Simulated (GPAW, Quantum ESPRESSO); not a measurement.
**Ti K-edge XANES of LaTiO3 (Pm-3m)**

Do two independent programs agree on the Ti K edge of LaTiO3 (Pm-3m)? The same cell and functional are run with XSpectra and with GPAW.

Method: core-hole supercells, plane-wave PAW LDA, without spin-orbit coupling (first program; GPAW 26.7.0 follows as the second), in Quantum ESPRESSO 7.5.

**1. The starting structure**

It takes space group Pm-3m (No. 221, cubic). The conventional cell has a = 3.920 Å, b = 3.920 Å, c = 3.920 Å, α = 90.00°, β = 90.00°, γ = 90.00°. Nearest to La lie 12 O at 2.77 Å. Nearest to Ti lie 6 O at 1.96 Å. O has 2 Ti at 1.96 Å and 4 La at 2.77 Å nearest. Farther neighbours and most contacts between anions are not listed.

**2. Ground state of the crystal (Quantum ESPRESSO)**

The ground state comes first: it tells whether the system has a gap, which decides how the excited electron is treated.

The PAW data sets are made with ld1.x, with reconstruction data.

scf.in reads:

```
&control
   calculation='scf', prefix='x', pseudo_dir='../pp', outdir='tmp', tprnfor=.true.
/
&system
   ibrav=0, nat=5, ntyp=3, nbnd=21
   ecutwfc=75, ecutrho=560
   occupations='smearing', smearing='mv', degauss=0.015
/
&electrons
   conv_thr=5.0e-08, electron_maxstep=120
   mixing_beta=0.5
/
ATOMIC_SPECIES
La 1.0 La.lda-spfn-kjpaw.UPF
Ti3 1.0 Ti.lda-nx-kjpaw.UPF
O 1.0 O.lda-n-kjpaw.UPF
CELL_PARAMETERS angstrom
  3.92000000 0.00000000 0.00000000
  0.00000000 3.92000000 0.00000000
  0.00000000 0.00000000 3.92000000
ATOMIC_POSITIONS crystal
La   0.00000000 0.00000000 0.00000000
Ti3  0.50000000 0.50000000 0.50000000
O    0.50000000 0.00000000 0.50000000
O    0.00000000 0.50000000 0.50000000
O    0.50000000 0.50000000 0.00000000
K_POINTS automatic
7 7 7 0 0 0
```

Run with:

```sh
OMP_NUM_THREADS=1 mpirun --oversubscribe --bind-to none -np 4 pw.x -nk 4 -in scf.in > scf.out
```

What it wrote:

```text
     [... banner and references ...]
using ibrav=0 with symmetry is DISCOURAGED, use correct ibrav instead

     G-vector sticks info
     --------------------

     Using Slab Decomposition

     bravais-lattice index     =            0
     lattice parameter (alat)  =       7.4077  a.u.
     unit-cell volume          =     406.4946 (a.u.)^3
     number of atoms/cell      =            5
     number of atomic types    =            3
     number of electrons       =        33.00
     number of Kohn-Sham states=           21
     kinetic-energy cutoff     =      75.0000  Ry
     charge density cutoff     =     560.0000  Ry
     scf convergence threshold =      5.0E-08
     mixing beta               =       0.5000
     number of iterations used =            8  plain     mixing
     Exchange-correlation= SLA  PZ   NOGX NOGC
                           (   1   1   0   0   0   0   0)

     celldm(1)=   7.407726  celldm(2)=   0.000000  celldm(3)=   0.000000
     celldm(4)=   0.000000  celldm(5)=   0.000000  celldm(6)=   0.000000

     crystal axes: (cart. coord. in units of alat)
               a(1) = (   1.000000   0.000000   0.000000 )
               a(2) = (   0.000000   1.000000   0.000000 )
               a(3) = (   0.000000   0.000000   1.000000 )

     reciprocal axes: (cart. coord. in units 2 pi/alat)
               b(1) = (  1.000000  0.000000  0.000000 )
               b(2) = (  0.000000  1.000000  0.000000 )
               b(3) = (  0.000000  0.000000  1.000000 )

     PseudoPot. #1 for La:     Pseudo is Projector augmented-wave + core cor, Zval = 11.0

     PseudoPot. #2 for Ti:     Pseudo is Projector augmented-wave + core cor, Zval =  4.0

     ../pp/O.lda-n-kjpaw.UPF
     Pseudo is Projector augmented-wave + core cor, Zval =  6.0
     Shape of augmentation charge: PSQ
     Using radial grid of 1095 points,  4 beta functions with:
                l(1) =   0
                l(2) =   0
                l(3) =   1
                l(4) =   1
     Q(r) pseudized with 0 coefficients

     atomic species   valence    mass     pseudopotential
     La               11.00     1.00000     La( 1.00)
     Ti3               4.00     1.00000     Ti( 1.00)
     O                 6.00     1.00000     O ( 1.00)

     48 Sym. Ops., with inversion, found

   Cartesian axes

     site n.     atom                  positions (alat units)
         1        La     tau(   1) = (   0.0000000   0.0000000   0.0000000  )
         2        Ti3    tau(   2) = (   0.5000000   0.5000000   0.5000000  )
         3        O      tau(   3) = (   0.5000000   0.0000000   0.5000000  )
         4        O      tau(   4) = (   0.0000000   0.5000000   0.5000000  )
         5        O      tau(   5) = (   0.5000000   0.5000000   0.0000000  )

     number of k points=    20  Marzari-Vanderbilt smearing, width (Ry)=  0.0150
                       cart. coord. in units 2pi/alat
        k(    1) = (   0.0000000   0.0000000   0.0000000), wk =   0.0058309
        k(    2) = (   0.0000000   0.0000000   0.1428571), wk =   0.0349854
        k(    3) = (   0.0000000   0.0000000   0.2857143), wk =   0.0349854
        k(    4) = (   0.0000000   0.0000000   0.4285714), wk =   0.0349854
        k(    5) = (   0.0000000   0.1428571   0.1428571), wk =   0.0699708
[...]
k(   18) = (   0.2857143   0.2857143   0.4285714), wk =   0.1399417
        k(   19) = (   0.2857143   0.4285714   0.4285714), wk =   0.1399417
        k(   20) = (   0.4285714   0.4285714   0.4285714), wk =   0.0466472

     Dense  grid:    91047 G-vectors     FFT dimensions: (  60,  60,  60)

     Smooth grid:    35585 G-vectors     FFT dimensions: (  45,  45,  45)

     Initial potential from superposition of free atoms

     starting charge      32.9722, renormalised to      33.0000
     Starting wfcs are   41 randomized atomic wfcs
     Checking if some PAW data can be deallocated...

[...]
estimated scf accuracy    <       0.53672645 Ry

     iteration #  3     ecut=    75.00 Ry     beta= 0.50
     Davidson diagonalization with overlap
     ethr =  1.63E-03,  avg # of iterations =  2.0

     total energy              =    -652.15343845 Ry
     estimated scf accuracy    <       0.04392484 Ry

     iteration #  4     ecut=    75.00 Ry     beta= 0.50
     Davidson diagonalization with overlap
     ethr =  1.33E-04,  avg # of iterations = 11.8

     total energy              =    -652.19239574 Ry
     estimated scf accuracy    <       0.02217102 Ry

     iteration #  5     ecut=    75.00 Ry     beta= 0.50
     Davidson diagonalization with overlap
     ethr =  6.72E-05,  avg # of iterations =  4.4

     total energy              =    -652.19426167 Ry
     estimated scf accuracy    <       0.00425269 Ry

[...]
total energy              =    -652.19682307 Ry
[...]
iteration # 18     ecut=    75.00 Ry     beta= 0.50
     Davidson diagonalization with overlap
     ethr =  5.29E-09,  avg # of iterations =  4.0

     total energy              =    -652.19682359 Ry
     estimated scf accuracy    <       0.00000579 Ry

     iteration # 19     ecut=    75.00 Ry     beta= 0.50
     Davidson diagonalization with overlap
     ethr =  5.29E-09,  avg # of iterations =  1.1

     total energy              =    -652.19682162 Ry
     estimated scf accuracy    <       0.00000510 Ry

     iteration # 20     ecut=    75.00 Ry     beta= 0.50
     Davidson diagonalization with overlap
     ethr =  5.29E-09,  avg # of iterations =  5.7

     End of self-consistent calculation

          k = 0.0000 0.0000 0.0000 (  4457 PWs)   bands (ev):

   -20.3218  -6.8887  -5.9398  -5.9398  -3.8672  -3.8672  -3.8672   7.4765
     7.4765   7.4765   8.5966   8.5966   8.5966   9.9428   9.9428   9.9428
    12.7726  12.7726  12.7726  13.3751  13.3751

          k = 0.0000 0.0000 0.1429 (  4465 PWs)   bands (ev):

   -20.3107  -6.9620  -5.9814  -5.9304  -3.8491  -3.8491  -3.6576   7.2421
     7.4128   7.4128   8.3515   8.3845   8.3845   9.3739   9.8242   9.8242
    12.8131  13.2038  13.2038  13.6567  13.7463

          k = 0.0000 0.0000 0.2857 (  4460 PWs)   bands (ev):

   -20.2853  -7.2005  -5.9091  -5.9027  -3.8077  -3.8077  -3.2751   6.7274
[...]
12.9057  14.0339  14.0340  14.1687  14.3937

          k = 0.0000 0.0000 0.4286 (  4456 PWs)   bands (ev):

[...]
12.9812  14.3753  14.5093  14.5114  14.6519

          k = 0.0000 0.1429 0.1429 (  4467 PWs)   bands (ev):

[...]
13.1576  13.2963  13.3071  13.9311  14.1350

[...]
k = 0.2857 0.2857 0.4286 (  4473 PWs)   bands (ev):

[...]
14.3314  14.3493  14.5480  14.6106  15.1522

          k = 0.2857 0.4286 0.4286 (  4470 PWs)   bands (ev):

[...]
6.3395   6.5831   6.9437   6.9725   7.1393   9.2736   9.3331   9.7528
    14.4184  14.4410  14.5560  14.6965  14.8472

          k = 0.4286 0.4286 0.4286 (  4470 PWs)   bands (ev):

   -20.1744  -5.9927  -5.8091  -5.8091  -4.2856  -4.2856  -4.1081   5.7473
     6.5910   6.5910   6.7658   6.9358   6.9358   9.6954   9.6954   9.7906
    14.4738  14.4741  14.5179  14.7737  14.8989

     the Fermi energy is    13.5762 ev

!    total energy              =    -652.19682282 Ry
     total all-electron energy =    -19127.783893 Ry
     estimated scf accuracy    <          5.9E-09 Ry
     smearing contrib. (-TS)   =       0.00059628 Ry
     internal energy E=F+TS    =    -652.19741911 Ry

     The total energy is F=E-TS. E is the sum of the following terms:
     one-electron contribution =      -3.94021745 Ry
     hartree contribution      =      28.18791049 Ry
     xc contribution           =    -114.44531010 Ry
     ewald contribution        =    -153.35686207 Ry
     one-center paw contrib.   =    -408.64293998 Ry

     convergence has been achieved in  20 iterations

     Forces acting on atoms (cartesian axes, Ry/au):

     atom    1 type  1   force =     0.00000000    0.00000000    0.00000000
     atom    2 type  2   force =     0.00000000    0.00000000    0.00000000
     atom    3 type  3   force =     0.00000000    0.00000000    0.00000000
     atom    4 type  3   force =     0.00000000    0.00000000    0.00000000
     atom    5 type  3   force =     0.00000000    0.00000000    0.00000000

     Total force =     0.000000     Total SCF correction =     0.000000

     XML data file, charge density, pseudopotentials, collected wavefunctions

=------------------------------------------------------------------------------=
   JOB DONE.
=------------------------------------------------------------------------------=
```

Run time: 83 s. Hardware: 4 MPI ranks of Arm Neoverse N1, shared host; peak memory 0.32 GiB; 5.5 min of CPU time.

Absorbing atoms carry a label of their own (element plus a letter or digit), as the spectrum program needs them as separate species.

The mesh shows no gap, so the system is treated as a metal and the core electron is put at the Fermi level (neutral cell).

**3. Spectrum without a core hole, Ti atom 2 (Quantum ESPRESSO)**

Without a hole the spectrum is the empty density of states of the right symmetry on the absorber, weighted by matrix elements. It needs only the small cell and serves as the baseline.

The absorber has 6 O at 1.96 Å (octahedral, site symmetry m-3m).

xspectra.in reads:

```
&input_xspectra
   calculation='xanes_dipole', edge='K'
   prefix='x', outdir='tmp', xiabs=2, xe0=13.5762
   xonly_plot=.false., x_save_file='xanes.sav'
   xniter=3000, xcheck_conv=20, xerror=0.005
   xcoordcrys=.false., xepsilon(1)=1, xepsilon(2)=0, xepsilon(3)=0
/
&plot
   xnepoint=352, xemin=-10, xemax=45, terminator=.true., cut_occ_states=.true.
   xgamma=0.47
/
&pseudos
   filecore='../Ti.wfc'
/
&cut_occ
   cut_desmooth=0.1, cut_stepl=0.05, cut_stepu=0.05, cut_ierror=1e-5
/
6 6 6 0 0 0
```

Run with:

```sh
OMP_NUM_THREADS=1 mpirun --oversubscribe --bind-to none -np 4 xspectra.x -nk 4 -in xspectra.in > xspectra.out
```

What it wrote:

```text
     [... banner and references ...]
Reading input_file

     calculation: xanes_dipole

     xepsilon  [cartesian coordinates]:   1.000000   0.000000   0.000000

     xonly_plot: FALSE
        => complete calculation: Lanczos + spectrum plot

     filecore (core-wavefunction file): ../Ti.wfc

     main plot parameters:
        cut_occ_states: TRUE
        gamma_mode:  constant
        -> using xgamma [eV]:  0.47
        xemin [eV]: -10.00
        xemax [eV]:  45.00
        xnepoint:  352
        xe0 [eV]:  13.576200 (energy zero read in input file)

[...]
Results of STEP 1 successfully written in x_save_file
     x_save_file name:
     ->  xanes.sav
     x_save_file version:  2

     ... End STEP 1 ...

     ... Begin STEP 2 ...

     The spectrum is calculated using the following parameters:
        xe0 [eV]:   13.5762
        the occupied states are elimintate from the spectrum
        xemin [eV]: -10.00
        xemax [eV]:  45.00
        xnepoint:  352
        constant broadening parameter [eV]:    0.470
        Core level energy [eV]:  -4966.
         (from electron binding energy of neutral atoms in X-ray data booklet)

     Cross-section successfully written in xanes.dat

     ... End STEP 2 ...

                                END JOB XSpectra
```

The job ended after 2.2 min (4 MPI ranks; peak memory 0.28 GiB).

The Ti K spectrum, Ti atom 2, no core hole (energy from the energy zero of the input (xe0, at the border of filled and empty states); intensity scaled to a mean of 1 over the first 20 eV; the points at xe0, where the cut of filled states can leave a spike, are interpolated):

```tsv
E (eV)	intensity
-2.0	0.02
-1.0	0.03
0.0	0.05
1.0	0.08
2.0	0.12
3.0	0.25
4.0	0.30
5.0	0.26
6.0	0.17
7.0	0.14
8.0	0.18
9.0	0.24
10.0	0.36
11.0	1.05
12.0	1.79
13.0	2.35
14.0	2.25
15.0	1.97
16.0	1.99
17.0	2.01
18.0	1.69
19.0	1.48
20.0	2.35
21.0	1.79
22.0	2.57
23.0	2.20
24.0	1.84
25.0	2.27
26.0	2.05
27.0	2.26
28.0	1.95
29.0	2.03
30.0	2.58
31.0	1.74
32.0	2.51
```

Main maxima below 30 eV (height): 3.5 eV (0.30), 12.7 eV (2.41), 13.7 eV (2.37), 20.1 eV (2.36), 22.0 eV (2.58), 24.6 eV (2.46) and 30.0 eV (2.60). A K edge sees empty p states. The first eV above the zero hold little dipole weight, as the lowest empty bands are of d character; the main edge, of 4p character, rises through 0.6 near 11 eV above the zero.

**4. Another broadening**

The final state's lifetime shortens with energy, so measured features broaden above the edge; the saved Lanczos coefficients are redrawn with a width that grows.

xspectra_plot.in reads:

```
&input_xspectra
   calculation='xanes_dipole', edge='K'
   prefix='x', outdir='tmp', xiabs=2, xe0=13.5762
   xonly_plot=.true., x_save_file='xanes.sav'
   xniter=3000, xcheck_conv=20, xerror=0.005
   xcoordcrys=.false., xepsilon(1)=1, xepsilon(2)=0, xepsilon(3)=0
/
&plot
   xnepoint=352, xemin=-10, xemax=45, terminator=.true., cut_occ_states=.true.
   gamma_mode='variable', gamma_energy(1)=4, gamma_energy(2)=25, gamma_value(1)=0.47, gamma_value(2)=4
/
&pseudos
   filecore='../Ti.wfc'
/
&cut_occ
   cut_desmooth=0.1, cut_stepl=0.05, cut_stepu=0.05, cut_ierror=1e-5
/
6 6 6 0 0 0
```

Run with:

```sh
OMP_NUM_THREADS=1 xspectra.x -in xspectra_plot.in > xspectra_plot.out
```

What it wrote:

```text
     [... banner and references ...]
Reading input_file
     -------------------------------------------------------------------------

     calculation: xanes_dipole

     xonly_plot: TRUE
        => only the spectrum plot

     main plot parameters:
        cut_occ_states: TRUE
        gamma_mode:  variable
        -> first, constant up to point ( 4.00, 0.47) [eV]
        -> then, linear up to point (25.00, 4.00) [eV]
        -> finally, constant up to xemax
        xemin [eV]: -10.00
        xemax [eV]:  45.00
        xnepoint:  352
[...]
xemin [eV]: -10.00
        xemax [eV]:  45.00
        xnepoint:  352
        energy-dependent broadening parameter:
         -> first, constant up to point ( 4.00, 0.47) [eV]
         -> then, linear up to point (25.00, 4.00) [eV]
         -> finally, constant up to xemax
        Core level energy [eV]:  -4966.
         (from electron binding energy of neutral atoms in X-ray data booklet)

     Cross-section successfully written in xanes.dat

     -------------------------------------------------------------------------
                                END JOB XSpectra
     -------------------------------------------------------------------------
[key lines of the parts left out:]
Fermi level [eV]:  13.9311
```

Elapsed: 3.1 s, on 1 MPI rank; peak memory 0.05 GiB.

With a Lorentzian half width 0.47 eV up to 4 eV, rising linearly to 4 eV at 25 eV, the maxima are 3.5 eV (0.33), 14.3 eV (1.90) and 28.2 eV (1.99).

**5. Reference energy of the supercell (Quantum ESPRESSO)**

The photon energy needs a difference of total energies, so the cell and mesh of the coming hole run are first run without a hole.

scf.in reads:

```
&control
   calculation='scf', prefix='x', pseudo_dir='../pp', outdir='tmp', tprnfor=.true.
/
&system
   ibrav=0, nat=10, ntyp=3, nbnd=40
   ecutwfc=75, ecutrho=560
   occupations='smearing', smearing='mv', degauss=0.015
/
&electrons
   conv_thr=1.0e-07, electron_maxstep=120
   mixing_beta=0.5
/
ATOMIC_SPECIES
La 1.0 La.lda-spfn-kjpaw.UPF
Ti 1.0 Ti.lda-nx-kjpaw.UPF
O 1.0 O.lda-n-kjpaw.UPF
CELL_PARAMETERS angstrom
  3.92000000 0.00000000 3.92000000
  0.00000000 3.92000000 3.92000000
  -3.92000000 0.00000000 3.92000000
ATOMIC_POSITIONS crystal
La   0.00000000 0.00000000 0.00000000
La   0.50000000 0.00000000 0.50000000
Ti   0.25000000 0.50000000 0.75000000
Ti   0.75000000 0.50000000 0.25000000
O    0.50000000 0.00000000 0.00000000
O    0.00000000 0.00000000 0.50000000
O    0.00000000 0.50000000 0.00000000
O    0.50000000 0.50000000 0.50000000
O    0.00000000 0.50000000 0.50000000
O    0.50000000 0.50000000 0.00000000
K_POINTS automatic
7 7 7 0 0 0
```

Run with:

```sh
OMP_NUM_THREADS=1 mpirun --oversubscribe --bind-to none -np 4 pw.x -nk 4 -in scf.in > scf.out
```

What it wrote:

```text
     [... banner and references ...]
[banner, memory and clock lines left out]
Found identity + ( -0.5000  0.0000 -0.5000) symmetry
     This is a supercell, fractional translations are disabled
     using ibrav=0 with symmetry is DISCOURAGED, use correct ibrav instead

     G-vector sticks info

     bravais-lattice index     =            0
     lattice parameter (alat)  =      10.4761  a.u.
     unit-cell volume          =     812.9892 (a.u.)^3
[...]
atom    1 type  1   force =     0.00000000    0.00000000    0.00000000
     atom    2 type  1   force =    -0.00000000    0.00000000    0.00000000
     atom    3 type  2   force =     0.00000000    0.00000000   -0.00000000
[...]
atom    9 type  3   force =    -0.00000000    0.00000000   -0.00000000
     atom   10 type  3   force =     0.00000000    0.00000000   -0.00000000

     Total force =     0.000000     Total SCF correction =     0.000000

     XML data file, charge density, pseudopotentials, collected wavefunctions
[key lines of the parts left out:]
!    total energy              =   -1304.39158909 Ry
the Fermi energy is    13.6285 ev
convergence has been achieved in  30 iterations
```

It took 6.7 min on 4 MPI ranks; peak memory 0.61 GiB; 27 min of CPU time.

Reference energy: -520493.488 eV with the cores included.

(Part 1 of 4 ends here.)

[Banner, clock and machine lines of the logs are left out without a mark of their own.]

[Logs are printed without paths, hosts, clocks, repeated set-up lines and the standing remarks that a program may print on its own settings, such as how far it seeks lower states.]

[Hosts, paths, dates, database ids (printed as entryN), source tags and the programs' standing remarks are cut or masked in the printed files.]

[Lists of maxima count a maximum above −3 eV only where it reaches 4 % of the highest in the window and stands out from its surroundings by 2 % of it (1.5 % where it reaches 55 %); shoulders and weaker maxima are passed over, and of the rest the first, up to two pre-edge ones and the few strongest are named.]
